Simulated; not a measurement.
# The interstitial Cu_i (void) in CaO (Fm-3m) at charge 0

One charge state (0) of a interstitial in CaO (Fm-3m), run in a cell of 54 host atoms with 1 Cu put in.

Main program and level: unnamed code; plane-wave PAW DFT, r2SCAN; relaxation and single points of a defect supercell.

## (1) Set-up

The cell holds 55 atoms: 27 Ca, 27 O and 1 Cu. Cell: a = 10.173 Å, b = 10.173 Å, c = 10.173 Å, α = 60.0°, β = 60.0°, γ = 60.0°. It derives from CaO (space group Fm-3m). Nearest the centre at fractional (0.083, 0.750, 0.750): Cu55 at 0.00 Å, O54 at 2.08 Å, Ca17 at 2.08 Å, Ca5 at 2.08 Å, O16 at 2.08 Å, O12 at 2.08 Å, Ca13 at 2.08 Å, Ca35 at 2.08 Å.

Structure file:

```xyz
55
Lattice="0.0000 7.1931 7.1931 7.1931 0.0000 7.1931 7.1931 7.1931 0.0000" Properties=species:S:1:pos:R:3 pbc="T T T"
Ca    0.0000    0.0000    0.0000
O     2.3977    2.3977    2.3977
Ca    2.3977    2.3977    0.0000
O     4.7954    4.7954    2.3977
Ca    4.7954    4.7954    0.0000
O     7.1931    7.1931    2.3977
Ca    2.3977    0.0000    2.3977
O     4.7954    2.3977    4.7954
Ca    4.7954    2.3977    2.3977
O     7.1931    4.7954    4.7954
Ca    7.1931    4.7954    2.3977
O     9.5908    7.1931    4.7954
Ca    4.7954    0.0000    4.7954
O     7.1931    2.3977    7.1931
Ca    7.1931    2.3977    4.7954
O     9.5908    4.7954    7.1931
Ca    9.5908    4.7954    4.7954
O    11.9885    7.1931    7.1931
Ca    0.0000    2.3977    2.3977
O     2.3977    4.7954    4.7954
Ca    2.3977    4.7954    2.3977
O     4.7954    7.1931    4.7954
Ca    4.7954    7.1931    2.3977
O     7.1931    9.5908    4.7954
Ca    2.3977    2.3977    4.7954
O     4.7954    4.7954    7.1931
Ca    4.7954    4.7954    4.7954
O     7.1931    7.1931    7.1931
Ca    7.1931    7.1931    4.7954
O     9.5908    9.5908    7.1931
Ca    4.7954    2.3977    7.1931
O     7.1931    4.7954    9.5908
Ca    7.1931    4.7954    7.1931
O     9.5908    7.1931    9.5908
Ca    9.5908    7.1931    7.1931
O    11.9885    9.5908    9.5908
Ca    0.0000    4.7954    4.7954
O     2.3977    7.1931    7.1931
Ca    2.3977    7.1931    4.7954
O     4.7954    9.5908    7.1931
Ca    4.7954    9.5908    4.7954
O     7.1931   11.9885    7.1931
Ca    2.3977    4.7954    7.1931
O     4.7954    7.1931    9.5908
Ca    4.7954    7.1931    7.1931
O     7.1931    9.5908    9.5908
Ca    7.1931    9.5908    7.1931
O     9.5908   11.9885    9.5908
Ca    4.7954    4.7954    9.5908
O     7.1931    7.1931   11.9885
Ca    7.1931    7.1931    9.5908
O     9.5908    9.5908   11.9885
Ca    9.5908    9.5908    9.5908
O    11.9885   11.9885   11.9885
Cu   10.7896    5.9942    5.9942
```

Known beforehand: the electronic dielectric constant, 3.85, and the static one, 16.67, computed on the host (DFPT, PBEsol, on the r2SCAN cell), and a cell off the functional's own equilibrium shifts the ionic part.

The cell's shortest repeat is 10.2 Å.

The total moment is held at 1 μB.

## (2) Geometry, r2SCAN

Each atom starts 0.05 Å or so off its site in a random direction: a symmetric start keeps its symmetry, and would miss off-centre moves and Jahn–Teller distortions. Forces are taken at one point at (¼, ¼, ¼). The electron count is odd, so at least one spin is unpaired; this run locks the moment at 1 μB.

The input, q0_M1.relax/input.yaml:

```yaml
crystal:
  lattice:
    - [0.0, 2.39769239, 2.39769239]
    - [2.39769239, 0.0, 2.39769239]
    - [2.39769239, 2.39769239, 0.0]
  atoms:
    - { symbol: Ca, position: [0.0, 0.0, 0.0] }
    - { symbol: O, position: [0.5, 0.5, 0.5] }
  supercell: [3, 3, 3]
  defects: [{ interstitial: { symbol: Cu, position: [0.083333, 0.75, 0.75] } }]
basis:
  ecutwfc: 500
  xc_grid: 2
hamiltonian:
  xc: r2scan
  pseudopotentials: { kind: paw, paw: { folder: soft_1 } }
kpoints:
  mp_grid: { grid: [1, 1, 1], shift: [0.25, 0.25, 0.25] }
magnetization:
  spin_polarized: true
  initial_magnetization: 1
  spin_locking: { lock_magnetization: hard }
scf:
  occupations: { method: fixed }
  max_iter: 80
output:
  forces: true
  charged_corrections: { epsilon: 3.85, static_epsilon: 16.67 }
relax:
  f_tol: 0.02
  max_steps: 80
  random_displacement: { amplitude: 0.05, seed: 770 }
checkpoint:
  write: "../q0_M1.relax.run"
  compress: false
  write_wavefunctions: true
  write_every: 100000
```

On the command line:

```sh
$ dft run input.yaml --threads 4 --pin off --max-ram 15073MiB --backend cpu --events-out ev --progress --plain --runs-dir out
```

Numbers of over 12 decimals in the logs are rounded to 6 here.

Log:

```text
[... repeated set-up lines and file paths are left out, and long positions are rounded to six places ...]
Warning: This run holds its total moment fixed (magnetization.spin_locking.lock_magnetization: hard) and mixes its density by anderson or broyden (scf.mixing.algorithm, typed or taken by auto). [...]
Engine: dft, x86_64-unknown-linux-gnu
Pseudopotentials: kind: paw
Pseudopotential: Ca, paw, valence charge 10, recommended cutoff 500 eV (meta_gga), soft_1/Ca.paw
Pseudopotential: O, paw, valence charge 6, recommended cutoff 500 eV (meta_gga), soft_1/O.paw
Pseudopotential: Cu, paw, valence charge 19, recommended cutoff 500 eV (meta_gga), soft_1/Cu.paw
Functional definition: r2SCAN
  parameter k0 = 0.174
  parameter k1 = 0.065
  parameter a1 = 4.9479
  exchange = r2scan_x(k0 = k0, k1 = k1, a1 = a1)
  correlation = r2scan_c
Crystal: 55 atoms, lattice volume = 744.345 Å³
Basis set: ecut = 500 eV, 18883 PW (Γ), exchange–correlation on 150×150×150 points (8 copies of the dense FFT grid, shifted against one another)
Bands: 281, of which v1, the nominal top of the filled ones, is band 226 counted from 1 (225 counted from 0)
Symmetry: 1 space group operations
k-points: 1
Non-local potential: Ca, projectors of the file, l = 0: 3, l = 1: 2, l = 2: 2
Non-local potential: O, projectors of the file, l = 0: 2, l = 1: 2, l = 2: 1
Non-local potential: Cu, projectors of the file, l = 0: 3, l = 1: 2, l = 2: 3, l = 3: 1
PAW form: soft (Blöchl's): semilocal exchange-correlation on the pseudo side does not see the compensation charge
PAW frozen core: Ca, regenerated for the run's functional (the file was generated under x = pbe(κ = 0.804, μ = 0.219515), c = pbe(β = 0.066725))
PAW frozen core: O, regenerated for the run's functional (the file was generated under x = pbe(κ = 0.804, μ = 0.219515), c = pbe(β = 0.066725))
PAW frozen core: Cu, regenerated for the run's functional (the file was generated under x = pbe(κ = 0.804, μ = 0.219515), c = pbe(β = 0.066725))
PAW one-centre angular grid: Ca, 302 points (default); XC on 160 Gauss nodes
PAW one-centre angular grid: O, 302 points (default); XC on 160 Gauss nodes
PAW one-centre angular grid: Cu, 590 points (default); XC on 160 Gauss nodes
Initial density: superposition of atomic densities (chi_scale 0.1, normalization cell, long waves kept (reshape's long-wave potential 0.06 eV rms))
Starting moments: Σ|m| = 1 μB on 55 of 55 sites
Initial wavefunctions: pseudopotential atomic-orbital guess
Functional: x = r2scan, c = r2scan; τ floored in thin density (d = 2e-4 eV/Å³)
SCF iter   1: F=—  HF=-71266.692590 eV  |F-HF|=—  |Δ(HF+E_count)|=         —  Δρ=4.77e-2 (↑4.77e-2 ↓4.69e-2)  dr2=5.84e1  dr2_τ=3.48e-1  dr2_m=9.87e-3  M=1.000 μB ∫|m|=1.005 μB  β_m=1.20  ethr=3.10e-3  ⟨swp⟩=5.0  Hψ=1754  notcnv=0  defer=106
preconditioner: auto → Resta (q_TF=auto, 2.510 Å⁻¹)  ε∞=3.3  [insulator: Δε(μ)=0.189 eV  Ē_g=17.833 eV  n_scr=180 (ndim 8)  ℏωp=26.8 eV  f_vac=0.000  ε∞_Penn≈3.3]
spin=Collinear: Resta preconditioning applied to the charge; magnetization (m = ρ↑ − ρ↓) channel mixes plain (no charge-response kernel on spin).
SCF iter   2: F=—  HF=-71260.258367 eV  |F-HF|=—  |Δ(HF+E_count)|=    6.43e0  Δρ=2.01e-2 (↑2.01e-2 ↓1.99e-2)  dr2=1.16e1  dr2_τ=2.20e-1  dr2_m=3.91e-3  M=1.000 μB ∫|m|=1.043 μB  β_m=1.20  ethr=3.10e-3  ⟨swp⟩=2.5  Hψ=1380  notcnv=0  defer=106  κ⁻¹=1.0e0(r=1)
SCF iter   3: F=—  HF=-71259.670415 eV  |F-HF|=—  |Δ(HF+E_count)|=   5.88e-1  Δρ=1.28e-2 (↑1.28e-2 ↓1.25e-2)  dr2=5.23e0  dr2_τ=5.33e-2  dr2_m=5.19e-3  M=1.000 μB ∫|m|=1.046 μB  β_m=1.20  ethr=2.57e-3  ⟨swp⟩=2.0  Hψ=932  notcnv=0  defer=99  κ⁻¹=6.9e-2(r=2)
SCF iter   4: F=—  HF=-71260.534517 eV  |F-HF|=—  |Δ(HF+E_count)|=   8.64e-1  Δρ=7.73e-3 (↑7.73e-3 ↓7.37e-3)  dr2=1.71e0  dr2_τ=2.06e-2  dr2_m=3.47e-3  M=1.000 μB ∫|m|=1.061 μB  β_m=1.20  ethr=1.16e-3  ⟨swp⟩=3.0  Hψ=770  notcnv=0  defer=106  κ⁻¹=2.8e-2(r=3)
SCF iter   5: F=—  HF=-71261.055265 eV  |F-HF|=—  |Δ(HF+E_count)|=   5.21e-1  Δρ=3.62e-3 (↑3.57e-3 ↓3.62e-3)  dr2=2.45e-1  dr2_τ=4.72e-3  dr2_m=8.11e-5  M=1.000 μB ∫|m|=1.077 μB  β_m=1.20  ethr=3.78e-4  ⟨swp⟩=2.0  Hψ=1061  notcnv=0  defer=105  κ⁻¹=1.4e-3(r=4)
SCF iter   6: F=—  HF=-71261.085178 eV  |F-HF|=—  |Δ(HF+E_count)|=   2.99e-2  Δρ=1.94e-3 (↑1.94e-3 ↓1.80e-3)  dr2=5.99e-2  dr2_τ=1.33e-3  dr2_m=5.44e-4  M=1.000 μB ∫|m|=1.078 μB  β_m=1.20  ethr=5.42e-5  ⟨swp⟩=2.5  Hψ=646  notcnv=0  defer=107  κ⁻¹=6.6e-4(r=5)
SCF iter   7: F=—  HF=-71261.097996 eV  |F-HF|=—  |Δ(HF+E_count)|=   1.28e-2  Δρ=5.76e-4 (↑5.76e-4 ↓4.18e-4)  dr2=3.95e-3  dr2_τ=7.88e-5  dr2_m=1.07e-4  M=1.000 μB ∫|m|=1.078 μB  β_m=1.20  ethr=1.33e-5  ⟨swp⟩=3.5  Hψ=865  notcnv=0  defer=106  κ⁻¹=6.6e-5(r=6)
SCF iter   8: F=—  HF=-71261.101928 eV  |F-HF|=—  |Δ(HF+E_count)|=   3.93e-3  Δρ=3.41e-4 (↑3.34e-4 ↓3.41e-4)  dr2=1.52e-3  dr2_τ=3.87e-5  dr2_m=8.33e-7  M=1.000 μB ∫|m|=1.078 μB  β_m=1.20  ethr=8.76e-7  ⟨swp⟩=2.0  Hψ=929  notcnv=0  defer=106  κ⁻¹=1.0e-5(r=7)
SCF iter   9: F=—  HF=-71261.103388 eV  |F-HF|=—  |Δ(HF+E_count)|=   1.46e-3  Δρ=1.80e-4 (↑1.80e-4 ↓1.65e-4)  dr2=3.74e-4  dr2_τ=8.93e-6  dr2_m=9.85e-7  M=1.000 μB ∫|m|=1.077 μB  β_m=1.20  ethr=3.37e-7  ⟨swp⟩=2.5  Hψ=974  notcnv=0  defer=106  κ⁻¹=1.2e-6(r=8)
SCF iter  10: F=—  HF=-71261.103589 eV  |F-HF|=—  |Δ(HF+E_count)|=   2.01e-4  Δρ=8.14e-5 (↑8.14e-5 ↓8.08e-5)  dr2=1.08e-4  dr2_τ=9.37e-7  dr2_m=8.32e-8  M=1.000 μB ∫|m|=1.076 μB  β_m=1.20  ethr=8.29e-8  ⟨swp⟩=2.0  Hψ=1014  notcnv=0  defer=107  κ⁻¹=2.4e-6(r=8)
SCF iter  11: F=—  HF=-71261.103564 eV  |F-HF|=—  |Δ(HF+E_count)|=   2.59e-5  Δρ=1.53e-5 (↑1.46e-5 ↓1.53e-5)  dr2=3.23e-6  dr2_τ=6.99e-8  dr2_m=1.62e-7  M=1.000 μB ∫|m|=1.076 μB  β_m=1.20  ethr=2.22e-9  ⟨swp⟩=3.0  Hψ=1825  notcnv=0  κ⁻¹=1.1e-6(r=8)
SCF iter  12: F=-71261.103572 eV  HF=-71261.103568 eV  |F-HF|=3.50e-6  |Δ(HF+E_count)|=   4.81e-6  Δρ=1.26e-5 (↑1.18e-5 ↓1.26e-5)  dr2=1.71e-6  dr2_τ=3.62e-8  dr2_m=8.24e-9  M=1.000 μB ∫|m|=1.076 μB  ethr=7.15e-10  ⟨swp⟩=3.5  Hψ=1473  notcnv=0
SCF 1 converged in 12 iterations: F = -71261.103572 eV  dr2 = 1.71e-6
  greatest PAW one-centre occupation: 1.002 electrons in one spin orbital (limit 2), on the Cu atom at site 54 (counted from 0), in its partial waves of l = 0
relax step   1: F+E_penalty+E_count = -71261.10357194 eV  Δ(F+E_penalty+E_count) = +0.000e0 eV  max|allowed force component| = 3.871e0 eV/Å  Δτ_max = 0.0000 Å  (12 SCF iters, dr2 threshold 1.00e-5 eV, accepted)
[... the SCF cycles and remarks between the steps are left out from here to the last step ...]
relax step   2: F+E_penalty+E_count = -71264.05016460 eV  Δ(F+E_penalty+E_count) = -2.947e0 eV  max|allowed force component| = 1.091e0 eV/Å  Δτ_max = 0.1962 Å  (9 SCF iters, dr2 threshold 1.00e-4 eV, accepted)
relax step   3: F+E_penalty+E_count = -71264.36828124 eV  Δ(F+E_penalty+E_count) = -3.181e-1 eV  max|allowed force component| = 6.100e-1 eV/Å  Δτ_max = 0.0575 Å  (6 SCF iters, dr2 threshold 7.43e-5 eV, accepted)
relax step   4: F+E_penalty+E_count = -71264.53482591 eV  Δ(F+E_penalty+E_count) = -1.665e-1 eV  max|allowed force component| = 7.060e-2 eV/Å  Δτ_max = 0.0895 Å  (8 SCF iters, dr2 threshold 2.95e-5 eV, accepted)
relax step   5: F+E_penalty+E_count = -71264.53319351 eV  Δ(F+E_penalty+E_count) = +1.632e-3 eV  max|allowed force component| = 8.740e-2 eV/Å  Δτ_max = 0.0238 Å  (9 SCF iters, rejected (line search))
SCF iter   1: F=—  HF=-71264.528039 eV  |F-HF|=—  |Δ(HF+E_count)|=         —  Δρ=4.49e-4 (↑4.49e-4 ↓4.19e-4)  dr2=4.26e-3  dr2_τ=1.60e-2  dr2_m=3.05e-5  M=1.000 μB ∫|m|=1.112 μB  β_m=1.20  ethr=9.97e-6  ⟨swp⟩=5.5  Hψ=1406  notcnv=0  defer=106
SCF iter   2: F=—  HF=-71264.536515 eV  |F-HF|=—  |Δ(HF+E_count)|=   8.48e-3  Δρ=2.61e-4 (↑2.58e-4 ↓2.61e-4)  dr2=1.78e-3  dr2_τ=3.51e-5  dr2_m=1.19e-6  M=1.000 μB ∫|m|=1.112 μB  β_m=1.20  ethr=9.44e-7  ⟨swp⟩=2.0  Hψ=1060  notcnv=0  defer=106  κ⁻¹=1.0e0(r=1)
SCF iter   3: F=—  HF=-71264.536278 eV  |F-HF|=—  |Δ(HF+E_count)|=   2.37e-4  Δρ=1.57e-4 (↑1.57e-4 ↓1.57e-4)  dr2=5.96e-4  dr2_τ=1.17e-5  dr2_m=1.92e-7  M=1.000 μB ∫|m|=1.112 μB  β_m=1.20  ethr=3.94e-7  ⟨swp⟩=2.0  Hψ=773  notcnv=0  defer=105  κ⁻¹=2.1e-2(r=2)
SCF iter   4: F=—  HF=-71264.536276 eV  |F-HF|=—  |Δ(HF+E_count)|=   1.95e-6  Δρ=4.93e-5 (↑4.92e-5 ↓4.93e-5)  dr2=4.76e-5  dr2_τ=1.18e-6  dr2_m=6.56e-8  M=1.000 μB ∫|m|=1.112 μB  β_m=1.20  ethr=1.32e-7  ⟨swp⟩=2.0  Hψ=855  notcnv=0  defer=96  κ⁻¹=1.1e-3(r=3)
SCF iter   5: F=—  HF=-71264.537748 eV  |F-HF|=—  |Δ(HF+E_count)|=   1.47e-3  Δρ=2.44e-5 (↑2.42e-5 ↓2.44e-5)  dr2=1.32e-5  dr2_τ=2.72e-7  dr2_m=3.30e-8  M=1.000 μB ∫|m|=1.112 μB  β_m=1.20  ethr=1.05e-8  ⟨swp⟩=2.0  Hψ=687  notcnv=0  defer=96  κ⁻¹=3.2e-4(r=4)
SCF iter   6: F=—  HF=-71264.537750 eV  |F-HF|=—  |Δ(HF+E_count)|=   1.96e-6  Δρ=9.16e-6 (↑9.16e-6 ↓8.50e-6)  dr2=1.87e-6  dr2_τ=3.62e-8  dr2_m=2.06e-8  M=1.000 μB ∫|m|=1.112 μB  β_m=1.20  ethr=2.93e-9  ⟨swp⟩=2.0  Hψ=855  notcnv=0  defer=96  κ⁻¹=6.9e-5(r=5)
SCF iter   7: F=—  HF=-71264.537750 eV  |F-HF|=—  |Δ(HF+E_count)|=   3.89e-7  Δρ=4.84e-6 (↑4.81e-6 ↓4.84e-6)  dr2=4.35e-7  dr2_τ=1.10e-8  dr2_m=1.45e-9  M=1.000 μB ∫|m|=1.112 μB  β_m=1.20  ethr=4.15e-10  ⟨swp⟩=2.0  Hψ=691  notcnv=0  defer=96  κ⁻¹=1.6e-5(r=6)
SCF iter   8: F=-71264.537750 eV  HF=-71264.537750 eV  |F-HF|=4.00e-8  |Δ(HF+E_count)|=   1.17e-7  Δρ=2.64e-6 (↑2.60e-6 ↓2.64e-6)  dr2=9.84e-8  dr2_τ=3.13e-9  dr2_m=1.14e-10  M=1.000 μB ∫|m|=1.112 μB  ethr=2.22e-11  ⟨swp⟩=2.0  Hψ=1933  notcnv=0
SCF 6 converged in 8 iterations: F = -71264.537750 eV  dr2 = 9.84e-8
relax step   6: F+E_penalty+E_count = -71264.53775048 eV  Δ(F+E_penalty+E_count) = -2.925e-3 eV  max|allowed force component| = 1.881e-2 eV/Å  Δτ_max = 0.0100 Å  (8 SCF iters, accepted)
NSCF: frozen V_eff on 1 k-points
the band table was solved once a step of the walk had ended and its energy, with any forces and stress, was formed, with the checks that follow a solve (2523 applications of the Hamiltonian). They found nothing against the state; [...]
iter 1 solved again at ethr=2.18e-11 eV; its pass at ethr=3.10e-3 eV (dr2=9.84e-8 eV) is discarded
SCF iter   1: F=—  HF=-71264.537750 eV  |F-HF|=—  |Δ(HF+E_count)|=         —  Δρ=2.63e-6 (↑2.60e-6 ↓2.63e-6)  dr2=9.84e-8  dr2_τ=3.13e-9  dr2_m=1.14e-10  M=1.000 μB ∫|m|=1.112 μB  β_m=1.20  ethr=2.18e-11  ⟨swp⟩=1.0  Hψ=1566  notcnv=0
SCF iter   2: F=-71264.537750 eV  HF=-71264.537750 eV  |F-HF|=2.89e-8  |Δ(HF+E_count)|=   2.24e-8  Δρ=1.91e-6 (↑1.91e-6 ↓1.91e-6)  dr2=5.36e-8  dr2_τ=1.75e-9  dr2_m=8.13e-12  M=1.000 μB ∫|m|=1.112 μB  ethr=2.18e-11  ⟨swp⟩=3.0  Hψ=1470  notcnv=0
SCF 7 converged in 2 iterations: F = -71264.537750 eV  dr2 = 5.36e-8
NSCF: frozen V_eff on 1 k-points
the band table was solved once a step of the walk had ended and its energy, with any forces and stress, was formed, with the checks that follow a solve (1797 applications of the Hamiltonian). They found nothing against the state; [...]
SCF converged after 2 iterations
Stability not checked: this state was not tested for a lower state beside it, because the mixer in use, unlike msr1, does not test its closes by its own steps (another_mixer; see scf.mixing.algorithm and scf.lower_state_search)
Magnetization: 1.0000 μB (226.0000 up, 225.0000 down)
Absolute magnetization: 1.1222 μB (∫|ρ↑−ρ↓|, with the PAW one-centre terms)
Spin contamination: 0.0005 ħ² per cell (⟨S²⟩ above its minimum at these occupations)
Per-site moments (μB) at R_I (Å): [(0.012885, 0.986025), (-0.00033262, 0.985682), (0.012155, 0.983279), [... 52 left out ...]
Free energy (F): -71264.537750 eV
Harris-Foulkes:  -71264.537750 eV  (|F-HF|=2.89e-8)
Internal energy: -71264.537750 eV  (E = F + TS)
E sigma→0 (E₀):  -71264.537750 eV
Fermi energy:    12.249169 (↑ 12.249169, ↓ 8.558707) eV
--- Per-component energies (eV) ---
  E_band       = -3418.601367
  E_kinetic    = 11805.274348
  E_local      = -30911.922888  (includes V_loc(G=0)·N_el)
  E_nonlocal   = 4733.996656
  E_hartree    = 11085.743966
  E_xc         = -5470.628945
  E_vxc        = -7791.230520  (∫ρ·V_xc dr)
  E_paw        = -29812.925418  (= ΣΔE_a)
  E_vpaw       = -3904.042600  (= ΣTr[D̂ρ^β])
  E_aug_tail   = 0.007503  (compensation charges beyond the density's cutoff)
  E_vtau       = 477.832007  (kinetic-family band-sum trace: ∫τ·v_τ [+ j·A + Jᵃ·Aᵃ] dr)
  E_ewald      = -32686.961487
  E_core_change = -7.121487  (= ΣΔE_core)
  E_smearing   = -0.000000  (= −TS)
  E_closure    = -0.000000  (closes the sum)
  Σ components = -71264.537750   (vs F -71264.537750, Δ=0.00e0)
--- Forces (eV/Å), atoms counted from 1 ---
  atom   1  Ca    -0.00044964     0.00201884    -0.00895852
  atom   2  O      0.00362282     0.00201526     0.00560996
  [... 2 atoms left out ...]
  atom   5  Ca     0.00703484     0.00337593     0.00009443
  [... 6 atoms left out ...]
  atom  12  O      0.00364070     0.00572677    -0.00605903
  atom  13  Ca    -0.00010121    -0.00834700     0.01705423
  [... 2 atoms left out ...]
  atom  16  O      0.00437601     0.00211590    -0.00244867
  atom  17  Ca     0.01969621     0.01192806     0.00868479
  atom  18  O     -0.00205148    -0.00343497     0.00066093
  [... 16 atoms left out ...]
  atom  35  Ca     0.00551210    -0.00309566    -0.00056771
  [... 12 atoms left out ...]
  atom  48  O     -0.00285880    -0.00288676    -0.01296332
  [... 5 atoms left out ...]
  atom  54  O      0.00042656     0.00594702     0.00117425
  atom  55  Cu     0.00091478    -0.01072486     0.00180589
  max |Σ_I F_I| component: 5.88e-2 eV/Å
--- Band table (eV) ---
  k-point 0 ↑: bands = ["-105.8722", "-61.7699", "-61.7598", "-61.7570", [... 273 left out ...] "16.1253", "16.1260", "16.1529", "16.2300"]
  k-point 0 ↓: bands = ["-105.8875", "-61.7793", "-61.7748", "-61.7722", [... 273 left out ...] "16.1505", "16.1512", "16.2096", "16.2685"]
--- Relaxed structure (6 steps of the walk, 5 accepted, 0 SCFs on fresh bases) ---
  F+E_penalty+E_count = -71264.53775048 eV   max|allowed force component| = 1.881e-2 eV/Å
  atoms:
    - { symbol: Ca, position: [-0.000197, 3.5572131522456965e-5, 0.000817] }
    - { symbol: O, position: [0.165244, 0.166925, 0.167992] }
    [... 2 atoms left out ...]
    - { symbol: Ca, position: [-0.011539, 0.033567, 0.656418] }
    [... 6 atoms left out ...]
    - { symbol: O, position: [0.166620, 0.499574, 0.834542] }
    - { symbol: Ca, position: [-0.011720, 0.655318, 0.035221] }
    [... 2 atoms left out ...]
    - { symbol: O, position: [0.166406, 0.833609, 0.500788] }
    - { symbol: Ca, position: [-0.012692, 0.654478, 0.655191] }
    - { symbol: O, position: [0.165704, 0.832762, 0.833888] }
    [... 16 atoms left out ...]
    - { symbol: Ca, position: [0.366798, 0.655483, 0.656416] }
    [... 12 atoms left out ...]
    - { symbol: O, position: [0.830369, 0.497490, 0.835764] }
    [... 5 atoms left out ...]
    - { symbol: O, position: [0.832493, 0.833687, 0.834542] }
    - { symbol: Cu, position: [0.082112, 0.748729, 0.750660] }
```

It took 3.3 min on 4 threads of Intel Xeon Platinum 8259CL at 2.50GHz (Skylake/Cascade Lake), shared host; peak memory 3.4 GiB.

The steps of the relaxation:

| step | energy less that of the first step (eV) | largest force component (eV/Å) |
| --- | --- | --- |
| 1 | 0.0000 | 3.8708 |
| 2 | -2.9466 | 1.0906 |
| 3 | -3.2647 | 0.6100 |
| 4 | -3.4313 | 0.0706 |
| 5 | -3.4296 | 0.0874 |
| 6 | -3.4342 | 0.0188 |

Relaxation step 5 was tried and not accepted.

The atoms that moved most (Å, from the sites as typed, ahead of the random displacement, the mean shift of all atoms taken out):

| atom | dx | dy | dz | length |
| --- | --- | --- | --- | --- |
| Ca17 | -0.175 | -0.175 | -0.173 | 0.302 |
| Ca13 | 0.167 | 0.168 | -0.160 | 0.286 |
| Ca35 | -0.159 | 0.166 | 0.166 | 0.283 |
| Ca5 | 0.163 | -0.158 | 0.164 | 0.280 |
| O52 | -0.005 | -0.035 | -0.005 | 0.036 |
| O10 | -0.034 | -0.005 | -0.005 | 0.035 |
| O48 | -0.005 | -0.005 | -0.034 | 0.034 |
| O8 | 0.009 | 0.031 | -0.010 | 0.034 |

The largest force component ends at 0.0188 eV/Å, within the tolerance of 0.02 eV/Å. The energy fell by 3.43 eV, counted from the randomly displaced start.

Neighbours of Cu55 at the end:

| atom | distance (Å) |
| --- | --- |
| O12 | 2.070 |
| O54 | 2.073 |
| O16 | 2.076 |
| O18 | 2.084 |
| Ca17 | 2.363 |
| Ca13 | 2.364 |
| Ca35 | 2.365 |
| Ca5 | 2.366 |

(Part 1 of 2 ends here.)

[Logs are printed without paths, hosts, clocks, repeated set-up lines and the standing remarks that a program may print on its own settings, such as how far it seeks lower states.]

[Hosts, paths, dates, database ids (printed as entryN), source tags and the programs' standing remarks are cut or masked in the printed files.]

[A defect's name tells the site on which it was built; relaxed atoms can leave that site.]

[For some hosts the program warned that the k-mesh of the response run may be too coarse for force constants and the static dielectric constant; such warnings are not shown here.]
